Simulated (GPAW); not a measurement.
Entries from a set of simulations; values are calculated unless marked as measured.

## Quasiparticle gap of CsBr (Pm-3m) in GPAW

It takes space group Pm-3m (No. 221, cubic). Conventional cell: a = 4.286 Å, b = 4.286 Å, c = 4.286 Å, α = 90.00°, β = 90.00°, γ = 90.00°. Nearest to Cs lie 8 Br at 3.71 Å. Nearest to Br lie 8 Cs at 3.71 Å. Farther neighbours and most contacts between anions are not listed.

```xyz
2
Lattice="4.2860 0.0000 0.0000 0.0000 4.2860 0.0000 0.0000 0.0000 4.2860" Properties=species:S:1:pos:R:3 pbc="T T T"
Cs    0.0000    0.0000    0.0000
Br    2.1430    2.1430    2.1430
```

```
method               : DFT, LDA, plane waves, PAW (and 1 further level or step)
program              : GPAW 26.7.0
settings of one run  : cutoff 450 eV, GPAW PAW setups 1.2.1 data release, 4×4×4 k-mesh, nbands 137
cost                 : 3 runs, 81 s in all on 4 MPI ranks of Arm Neoverse N1, shared host (the runs of this entry)
notes                : The database entry behind the starting cell differs from later determinations by our own check (0.1 to 0.3 % short, probably kX units). The cell and positions come from the Crystallography Open Database and are kept as given unless a step says otherwise. Limits: no spin-orbit coupling. Bands and cutoff are finite, so the gap is not at the basis limit. The miss can reach some tenths of an eV and take either sign; the mesh is an error of its own.
LDA gap              : 4.14 eV, direct
G0W0 gap on the mesh : 6.44 eV
GW settings          : 4×4×4 mesh, 127 bands, screening to 80 eV, Godby-Needs plasmon pole
known limits         : not at the basis limit; no spin-orbit coupling
```

G0W0 moves the gap on the mesh from 4.14 eV to 6.44 eV (+2.31 eV), with Z of 0.81 and 0.86 at the edges. Only 1 of the mesh's irreducible points was corrected, so a valley elsewhere could overtake.

[Paths, hosts, dates, memory and timing lines, banners, echoed tables and standing remarks are left out of the program output.]

[Logs are printed without paths, hosts, clocks, repeated set-up lines and the standing remarks that a program may print on its own settings, such as how far it seeks lower states.]

[Runs of the session that timed out or met a known fault of the program may be left out.]

[Hosts, paths, dates, database ids (printed as entryN), source tags and the programs' standing remarks are cut or masked in the printed files.]
